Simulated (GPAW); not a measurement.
**Angle-resolved view of monolayer P**

Wanted: the bands by layer, the work function or ionisation potential, and valence spectra of monolayer P.

Program: GPAW 26.7.0. Level of theory: DFT, PBEsol, PAW datasets of GPAW, plane waves, scalar-relativistic. Results are calculated unless marked as measured.

## 1. Set-up

The cell holds 4 atoms: 4 P. Its edges and angles: a = 4.379 Å, b = 3.316 Å, c = 17.131 Å, α = 90.0°, β = 90.0°, γ = 90.0°. It derives from P. How the cell was made: sheets cut from a layered crystal; 1 sheet; biaxial strain (%): 0. Regions: L1, 2 atoms (2 P); L2, 2 atoms (2 P). Vacuum lies along c.

Structure file:

```xyz
4
Lattice="4.3793 0.0000 0.0000 0.0000 3.3164 0.0000 0.0000 0.0000 17.1308" Properties=species:S:1:pos:R:3
P     1.8363    0.0000    9.6308
P     0.3533    1.6582    9.6308
P     4.0260    1.6582    7.5000
P     2.5430    0.0000    7.5000
```

## 2. Relaxation

The cut or typed positions aren't at rest, and spectra shift with geometry, so the relaxation comes first.

Contents of run.py:

```python
import json
import numpy as np
from ase import Atoms
from ase.parallel import paropen
from gpaw import GPAW, PW, FermiDirac, Mixer, MixerDif, setup_paths
from ase.constraints import FixAtoms
from ase.optimize import BFGS

setup_paths.insert(0, '.')
atoms = Atoms(['P', 'P', 'P', 'P'],
              cell=[[4.3793, 0.0, 0.0], [0.0, 3.3164, 0.0], [0.0, 0.0, 17.130768]],
              scaled_positions=[[0.41932, 0.0, 0.562191], [0.08068, 0.5, 0.562191], [0.91932, 0.5, 0.437809], [0.58068, 0.0, 0.437809]],
              pbc=(True, True, True))
params = dict(mode=PW(420),
              xc='PBEsol',
              kpts={'size': (6, 6, 1), 'gamma': True},
              occupations=FermiDirac(0.02),
              nbands=-8,
              maxiter=200,
              txt='gs.txt',
              mixer=Mixer(0.05, 8, 80))
atoms.calc = calc = GPAW(**params)
opt = BFGS(atoms, trajectory='relax.traj', logfile='relax.log')
done = opt.run(fmax=0.03, steps=45)
atoms.get_potential_energy()
ef = calc.get_fermi_level()
nk, ns = len(calc.get_ibz_k_points()), calc.get_number_of_spins()
out = dict(free=atoms.get_potential_energy(force_consistent=True), ef=ef, nel=calc.get_number_of_electrons(), cell=atoms.cell[:], frac=atoms.get_scaled_positions(wrap=False),
           eig=[[calc.get_eigenvalues(k, s) for k in range(nk)] for s in range(ns)], forces=atoms.get_forces(apply_constraint=False), done=bool(done))
out['v'] = calc.get_electrostatic_potential().mean(axis=(0, 1))
with paropen('out.json', 'w') as f:
    json.dump(out, f, default=lambda a: a.tolist())
```

On the command line:

```bash
$ gpaw-setup -f PBEsol P > setup.log
$ OMP_NUM_THREADS=1 mpirun -n 2 gpaw python run.py > run.log
```

Numbers of over 12 decimals in the logs are rounded to 6 here.

Output:

```text
__  _  _
 | _ |_)|_||  |
 |__||  | ||/\| - 26.7.0

units:  Angstrom and eV
cores:  2
OpenMP: True

Versions:

Paths:
        _gpaw.cpython-312-x86_64-linux-gnu.so

Git-hashes:

OMP_NUM_THREADS: 1

Environment variables:
  GPAW_CPUPY:          False
  GPAW_DEBUG:          False
  GPAW_MPI_BACKEND:    cgpaw
  GPAW_MPI_OPTIONS:    None
  GPAW_NO_C_EXTENSION: False
  GPAW_NO_GPU_MPI:     False
  GPAW_TRACE:          False
  GPAW_USE_GPUS:       False

Input parameters:
  mode=PW(ecut=420.0),
  kpts=MonkhorstPack(size=(6, 6, 1), gamma=True),
  maxiter=200,
  mixer=Pulay(name='pulay', nmaxold=8, beta=0.05, weight=80, sigma=0.015, g_ss=None),
  nbands=-8,
  occupations=Occupations(name='fermi-dirac', width=0.02, fixmagmom=False),
  xc=XC(name='PBEsol')

Diagonalizing LCAO Hamiltonian
Converting LCAO to pw mode
   .----------.
  /|          |
 * |          |
 | |          |
 | |          |
 | |          |
 | |          |
 | |          |
 | |          |
 | |          |
 | P          |
 | |  P       |
 | |          |
 | |        P |
 | |   P      |
 | |          |
 | |          |
 | |          |
 | |          |
 | |          |
 | |          |
 | .----------.
 |/          /
 *----------*

Atoms  # Å, Bohr magnetons
|   | symbol |        x |        y |        z |    initial magnetic moments |
|---|--------|----------|----------|----------|-----------------------------|
| 0 |      P | 1.836328 | 0.000000 | 9.630764 | ( 0.0000,  0.0000,  0.0000) |
| 1 |      P | 0.353322 | 1.658200 | 9.630764 | ( 0.0000,  0.0000,  0.0000) |
| 2 |      P | 4.025978 | 1.658200 | 7.500004 | ( 0.0000,  0.0000,  0.0000) |
| 3 |      P | 2.542972 | 0.000000 | 7.500004 | ( 0.0000,  0.0000,  0.0000) |

Unit cell  # Å
| periodic |        x |        y |         z |   lengths |    angles |
|----------|----------|----------|-----------|-----------|-----------|
|      yes | 4.379300 | 0.000000 |  0.000000 |  4.379300 | 90.000000 |
|      yes | 0.000000 | 3.316400 |  0.000000 |  3.316400 | 90.000000 |
|      yes | 0.000000 | 0.000000 | 17.130768 | 17.130768 | 90.000000 |

Number of symmetries: 4
Symmetry operations  # r_c * U_cc + t_c -> r_c
|   | kind |            matrix            |
|---|------|------------------------------|
| 0 |  E   |  1, 0, 0,  0, 1, 0,  0, 0, 1 |
| 1 |  σ   |  1, 0, 0,  0,-1, 0,  0, 0, 1 |
| 2 |  C2  | -1, 0, 0,  0, 1, 0,  0, 0,-1 |
| 3 |  i   | -1, 0, 0,  0,-1, 0,  0, 0,-1 |

BZ-sampling:
  Number of BZ points: 36
  Number of IBZ points: 16

  Monkhorst-Pack size: [6, 6, 1]
  Monkhorst-Pack shift: [0.083333, 0.083333, 0.0]

K-points  # in reciprocal-cell coordinates
|     |                                coordinates |     weight |
|-----|--------------------------------------------|------------|
|   0 | (  0.00000000,   0.00000000,   0.00000000) | 0.02777778 |
|   1 | (  0.00000000,   0.16666667,   0.00000000) | 0.05555556 |
|   2 | (  0.00000000,   0.33333333,   0.00000000) | 0.05555556 |
|   3 | (  0.00000000,   0.50000000,   0.00000000) | 0.02777778 |
|   4 | (  0.16666667,   0.00000000,   0.00000000) | 0.05555556 |
|   5 | (  0.16666667,   0.16666667,   0.00000000) | 0.11111111 |
|   6 | (  0.16666667,   0.33333333,   0.00000000) | 0.11111111 |
|   7 | (  0.16666667,   0.50000000,   0.00000000) | 0.05555556 |
|   8 | (  0.33333333,   0.00000000,   0.00000000) | 0.05555556 |
|   9 | (  0.33333333,   0.16666667,   0.00000000) | 0.11111111 |
| ... |                                            |            |
|  15 | (  0.50000000,   0.50000000,   0.00000000) | 0.02777778 |

Plane wave coefficients: 4905
Cutoff: 420.0 eV

Spin-components: 1 (collinear spins)
Bands:           18
Projectors:      20
Spin-degeneracy: 2
Datatype:        complex128

  Storage: CPU
  Wave functions: 22_602_240 bytes (11_301_120 per core)
  Projectors: 22_602_240 bytes (11_301_120 per core)

Parallelization:
  kpt:    2
  domain: 1
  band:   1

Density:
  Valence electrons: 20.0
  Components: 1
  Grid points: [21 16 81]
  Charge: 0.0  # |e|

Potential:
  Grid points: [21 16 81]

species:
  P:
    name:    Phosphorus
    Z:       15.0
    valence: 5
    core:    10
    charge:  0.0  # [|e|]
    compensation charges:
      type: gauss
      rc: 0.30  # [Å]
      lmax: 2
    cutoffs:
      filter: 1.69  # [Å]
      core: 1.81  # [Å]
    projectors
    | kind |    occ | energy [eV] | rcut [Å] |
    |------|--------|-------------|----------|
    |   3s |  2.000 |     -13.916 |    0.953 |
    |   3p |  3.000 |      -5.479 |    0.953 |
    |    s |        |      13.296 |    0.953 |
    |    p |        |      21.732 |    0.953 |
    |    d |        |       0.000 |    0.953 |

    Using partial waves for P as LCAO basis

Reference energy: -37147.566971  # eV

eigensolver:
  PPCG
  Converge bands: occupied
  niter=2

density mixing:
  Pulay-Mixer
  Linear mixing parameters: 0.05
  Old densities: 8
  Fourier metric: weight=80, sigma=0.015

occupation numbers:
  Fermi-Dirac:
    width: 0.0200  # eV

poisson solver:
  ecut: 3360.0  # eV

xc functional:
  name: PBEsol with 2 nearest neighbor stencil

Initialization done in: 2.124 s

convergence criteria:
- Maximum [total energy] change in last 3 cyles: 0.0005 eV / valence electron
- Maximum integral of absolute [dens]ity change: 0.0001 electrons / valence electron
- Maximum integral of absolute [eigenst]ate change: 4e-08 eV^2 / valence electron
maximum number of iterations: 200

SCF iterations
|iter     |     time |      energy | eigst |  dens |
|---------|----------|-------------|-------|-------|
|iter:   1|          |  -22.783515 | +0.19 |       |
|iter:   2|          |  -22.827106 | -1.36 | -1.00 |
|iter:   3|          |  -22.688957 | -2.38 | -1.04 |
|iter:   4|          |  -22.678978 | -2.81 | -1.43 |
|iter:   5|          |  -22.675824 | -3.12 | -1.85 |
|iter:   6|          |  -22.675036c| -4.06 | -2.13 |
|iter:   7|          |  -22.674440c| -4.03 | -2.39 |
|iter:   8|          |  -22.674435c| -5.31 | -2.87 |
|iter:   9|          |  -22.674410c| -5.27 | -2.89 |
|iter:  10|          |  -22.674394c| -5.65 | -3.29 |
|iter:  11|          |  -22.674393c| -6.59 | -3.66 |
|iter:  12|          |  -22.674393c| -7.11 | -4.02c|
|iter:  13|          |  -22.674393c| -7.60c| -4.49c|

Converged in 13 steps
SCF loop duration: 14.198 s (1.092 s/step)
Energy contributions relative to reference atoms: (reference = -37147.566971)

Energy contributions:
  Kinetic:          22.938023
  Coulomb:         -22.318667
  Zero:             -0.085867
  External:          0.000000
  Xc:              -23.207882
  Entropy:          -0.000000
  Spinorbit:         0.000000
  ----------------------------
  Free energy:     -22.674393
  Extrapolated:    -22.674393

dipole moment: (0.000006, -17.980821, 0.000024)  # |e|*Ang

Fermi level: -1.202
Eigenvalues  # (at kpt = [0.000, 0.000, 0.000])
| band index |      eig [eV] | occ [0-2] |
|------------|---------------|-----------|
|          0 |       -16.757 |     2.000 |
|        ... |               |           |
|          2 |       -10.496 |     2.000 |
|          3 |        -7.374 |     2.000 |
|          4 |        -6.307 |     2.000 |
|          5 |        -5.992 |     2.000 |
|          6 |        -5.147 |     2.000 |
|          7 |        -3.473 |     2.000 |
|          8 |        -3.402 |     2.000 |
|          9 |        -1.522 |     2.000 |
|         10 |        -0.882 |     0.000 |
|         11 |        -0.184 |     0.000 |
|         12 |         1.018 |     0.000 |
|         13 |         1.896 |     0.000 |
|         14 |         2.873 |     0.000 |
|         15 |         2.903 |     0.000 |
|         16 |         4.015 |     0.000 |
|         17 |         4.571 |     0.000 |

Gap: 0.640 eV
Transition (v -> c):
  (s=0, k=0, n=9, [0.00, 0.00, 0.00]) -> (s=0, k=0, n=10, [0.00, 0.00, 0.00])
No difference between direct/indirect transitions

Forces  # eV/Ang
|        x |       y |        z |
|----------|---------|----------|
|  0.01063 | 0.00000 | -0.06446 |  # P    0
| -0.01063 | 0.00000 | -0.06446 |  # P    1
|  0.01063 | 0.00000 |  0.06446 |  # P    2
| -0.01063 | 0.00000 |  0.06446 |  # P    3

Force computation time: 0.132  # s
   .----------.
  /|          |
 * |          |
 | |          |
 | |          |
 | |          |
 | |          |
 | |          |
 | |          |
 | |          |
 | P          |
 | |  P       |
 | |          |
 | |        P |
 | |   P      |
 | |          |
 | |          |
 | |          |
 | |          |
 | |          |
 | |          |
 | .----------.
 |/          /
 *----------*

Atoms  # Å, Bohr magnetons
|   | symbol |        x |        y |        z |    initial magnetic moments |
|---|--------|----------|----------|----------|-----------------------------|
| 0 |      P | 1.836480 | 0.000000 | 9.629843 | ( 0.0000,  0.0000,  0.0000) |
| 1 |      P | 0.353170 | 1.658200 | 9.629843 | ( 0.0000,  0.0000,  0.0000) |
| 2 |      P | 4.026130 | 1.658200 | 7.500925 | ( 0.0000,  0.0000,  0.0000) |
| 3 |      P | 2.542820 | 0.000000 | 7.500925 | ( 0.0000,  0.0000,  0.0000) |

Unit cell  # Å
| periodic |        x |        y |         z |   lengths |    angles |
|----------|----------|----------|-----------|-----------|-----------|
|      yes | 4.379300 | 0.000000 |  0.000000 |  4.379300 | 90.000000 |
|      yes | 0.000000 | 3.316400 |  0.000000 |  3.316400 | 90.000000 |
|      yes | 0.000000 | 0.000000 | 17.130768 | 17.130768 | 90.000000 |

Initialization done in: 0.323 s

convergence criteria:
- Maximum [total energy] change in last 3 cyles: 0.0005 eV / valence electron
- Maximum integral of absolute [dens]ity change: 0.0001 electrons / valence electron
- Maximum integral of absolute [eigenst]ate change: 4e-08 eV^2 / valence electron
maximum number of iterations: 200

SCF iterations
|iter     |     time |      energy | eigst |  dens |
|---------|----------|-------------|-------|-------|
|iter:   1|          |  -22.674679c| -5.10 |       |
|iter:   2|          |  -22.674661c| -6.74 | -3.17 |
|iter:   3|          |  -22.674610c| -5.40 | -3.25 |
|iter:   4|          |  -22.674610c| -7.26 | -3.86 |
|iter:   5|          |  -22.674606c| -7.39 | -3.90 |
|iter:   6|          |  -22.674606c| -7.20 | -4.17c|
|iter:   7|          |  -22.674606c| -7.74c| -4.22c|

Converged in 7 steps
SCF loop duration: 7.393 s (1.056 s/step)
Energy contributions relative to reference atoms: (reference = -37147.566971)

Energy contributions:
  Kinetic:          23.015497
  Coulomb:         -22.371716
  Zero:             -0.088952
  External:          0.000000
  Xc:              -23.229435
  Entropy:          -0.000000
  Spinorbit:         0.000000
  ----------------------------
  Free energy:     -22.674606
  Extrapolated:    -22.674606

dipole moment: (-0.000023, -17.980558, -0.000089)  # |e|*Ang

Fermi level: -1.200
Eigenvalues  # (at kpt = [0.000, 0.000, 0.000])
| band index |      eig [eV] | occ [0-2] |
|------------|---------------|-----------|
|          0 |       -16.763 |     2.000 |
|        ... |               |           |
|          2 |       -10.507 |     2.000 |
|          3 |        -7.377 |     2.000 |
|          4 |        -6.313 |     2.000 |
|          5 |        -5.990 |     2.000 |
|          6 |        -5.151 |     2.000 |
|          7 |        -3.472 |     2.000 |
|          8 |        -3.400 |     2.000 |
|          9 |        -1.525 |     2.000 |
|         10 |        -0.875 |     0.000 |
|         11 |        -0.186 |     0.000 |
|         12 |         1.018 |     0.000 |
|         13 |         1.888 |     0.000 |
|         14 |         2.873 |     0.000 |
|         15 |         2.903 |     0.000 |
|         16 |         4.015 |     0.000 |
|         17 |         4.557 |     0.000 |

Gap: 0.650 eV
Transition (v -> c):
  (s=0, k=0, n=9, [0.00, 0.00, 0.00]) -> (s=0, k=0, n=10, [0.00, 0.00, 0.00])
No difference between direct/indirect transitions

Forces  # eV/Ang
|        x |       y |        z |
|----------|---------|----------|
|  0.00435 | 0.00000 | -0.04709 |  # P    0
| -0.00435 | 0.00000 | -0.04709 |  # P    1
|  0.00435 | 0.00000 |  0.04709 |  # P    2
| -0.00435 | 0.00000 |  0.04709 |  # P    3

Force computation time: 0.146  # s
   .----------.
  /|          |
 * |          |
 | |          |
 | |          |
 | |          |
 | |          |
 | |          |
 | |          |
 | |          |
 | P          |
 | |  P       |
 | |          |
 | |        P |
 | |   P      |
 | |          |
 | |          |
 | |          |
 | |          |
 | |          |
 | |          |
 | .----------.
 |/          /
 *----------*

Atoms  # Å, Bohr magnetons
|   | symbol |        x |         y |        z |    initial magnetic moments |
|---|--------|----------|-----------|----------|-----------------------------|
| 0 |      P | 1.836709 | -0.000000 | 9.627390 | ( 0.0000,  0.0000,  0.0000) |
| 1 |      P | 0.352941 |  1.658200 | 9.627390 | ( 0.0000,  0.0000,  0.0000) |
| 2 |      P | 4.026359 |  1.658200 | 7.503378 | ( 0.0000,  0.0000,  0.0000) |
| 3 |      P | 2.542591 |  0.000000 | 7.503378 | ( 0.0000,  0.0000,  0.0000) |

Unit cell  # Å
| periodic |        x |        y |         z |   lengths |    angles |
|----------|----------|----------|-----------|-----------|-----------|
|      yes | 4.379300 | 0.000000 |  0.000000 |  4.379300 | 90.000000 |
|      yes | 0.000000 | 3.316400 |  0.000000 |  3.316400 | 90.000000 |
|      yes | 0.000000 | 0.000000 | 17.130768 | 17.130768 | 90.000000 |

Initialization done in: 0.284 s

convergence criteria:
- Maximum [total energy] change in last 3 cyles: 0.0005 eV / valence electron
- Maximum integral of absolute [dens]ity change: 0.0001 electrons / valence electron
- Maximum integral of absolute [eigenst]ate change: 4e-08 eV^2 / valence electron
maximum number of iterations: 200

SCF iterations
|iter     |     time |      energy | eigst |  dens |
|---------|----------|-------------|-------|-------|
|iter:   1|          |  -22.675468c| -4.22 |       |
|iter:   2|          |  -22.675322c| -5.89 | -2.73 |
|iter:   3|          |  -22.674915c| -4.51 | -2.81 |
|iter:   4|          |  -22.674914c| -6.37 | -3.41 |
|iter:   5|          |  -22.674879c| -6.39 | -3.45 |
|iter:   6|          |  -22.674877c| -6.34 | -3.73 |
|iter:   7|          |  -22.674875c| -6.87 | -3.76 |
|iter:   8|          |  -22.674875c| -7.99c| -4.44c|

Converged in 8 steps
SCF loop duration: 9.133 s (1.142 s/step)
Energy contributions relative to reference atoms: (reference = -37147.566971)

Energy contributions:
  Kinetic:          23.267679
  Coulomb:         -22.563725
  Zero:             -0.089449
  External:          0.000000
  Xc:              -23.289380
  Entropy:          -0.000000
  Spinorbit:         0.000000
  ----------------------------
  Free energy:     -22.674875
  Extrapolated:    -22.674875

dipole moment: (-0.000026, -17.980268, -0.000101)  # |e|*Ang

Fermi level: -1.193
Eigenvalues  # (at kpt = [0.000, 0.000, 0.000])
| band index |      eig [eV] | occ [0-2] |
|------------|---------------|-----------|
|          0 |       -16.779 |     2.000 |
|        ... |               |           |
|          2 |       -10.536 |     2.000 |
|          3 |        -7.383 |     2.000 |
|          4 |        -6.329 |     2.000 |
|          5 |        -5.984 |     2.000 |
|          6 |        -5.162 |     2.000 |
|          7 |        -3.468 |     2.000 |
|          8 |        -3.395 |     2.000 |
|          9 |        -1.531 |     2.000 |
|         10 |        -0.856 |     0.000 |
|         11 |        -0.192 |     0.000 |
|         12 |         1.016 |     0.000 |
|         13 |         1.869 |     0.000 |
|         14 |         2.875 |     0.000 |
|         15 |         2.905 |     0.000 |
|         16 |         4.015 |     0.000 |
|         17 |         4.551 |     0.000 |

Gap: 0.675 eV
Transition (v -> c):
  (s=0, k=0, n=9, [0.00, 0.00, 0.00]) -> (s=0, k=0, n=10, [0.00, 0.00, 0.00])
No difference between direct/indirect transitions

Forces  # eV/Ang
|        x |       y |        z |
|----------|---------|----------|
| -0.00955 | 0.00000 | -0.00779 |  # P    0
|  0.00956 | 0.00000 | -0.00779 |  # P    1
| -0.00956 | 0.00000 |  0.00779 |  # P    2
|  0.00955 | 0.00000 |  0.00779 |  # P    3

Force computation time: 0.153  # s
```

It took 37 s on 2 MPI ranks of Intel Xeon at 2.80GHz (Skylake/Cascade Lake), shared host; 70 s of CPU time.

Hardly anything moved in the relaxation; the energy changed by under 0.2 meV an atom.

A gap read on the k-mesh alone can miss the band edges.

Numbers from this step:

```yaml
free_energy: -22.67 eV
fermi_energy: -1.193 eV
gap_on_the_k_mesh: 0.6752 eV
ionisation_potential_upper_face: 4.895 eV
upper_vacuum_level_less_the_lowest_empty_level_kohn_sham_affinity: 4.220 eV
ionisation_potential_lower_face: 4.895 eV
```

[end of part 1 of 3]

[Logs are printed without paths, hosts, clocks, repeated set-up lines and the standing remarks that a program may print on its own settings, such as how far it seeks lower states.]

[Hosts, paths, dates, database ids (printed as entryN), source tags and the programs' standing remarks are cut or masked in the printed files.]

[Maps of the electrostatic potential energy from the unnamed code leave out the sawtooth potential of an applied field or a dipole correction, so their vacuum need not be flat; work functions include it.]
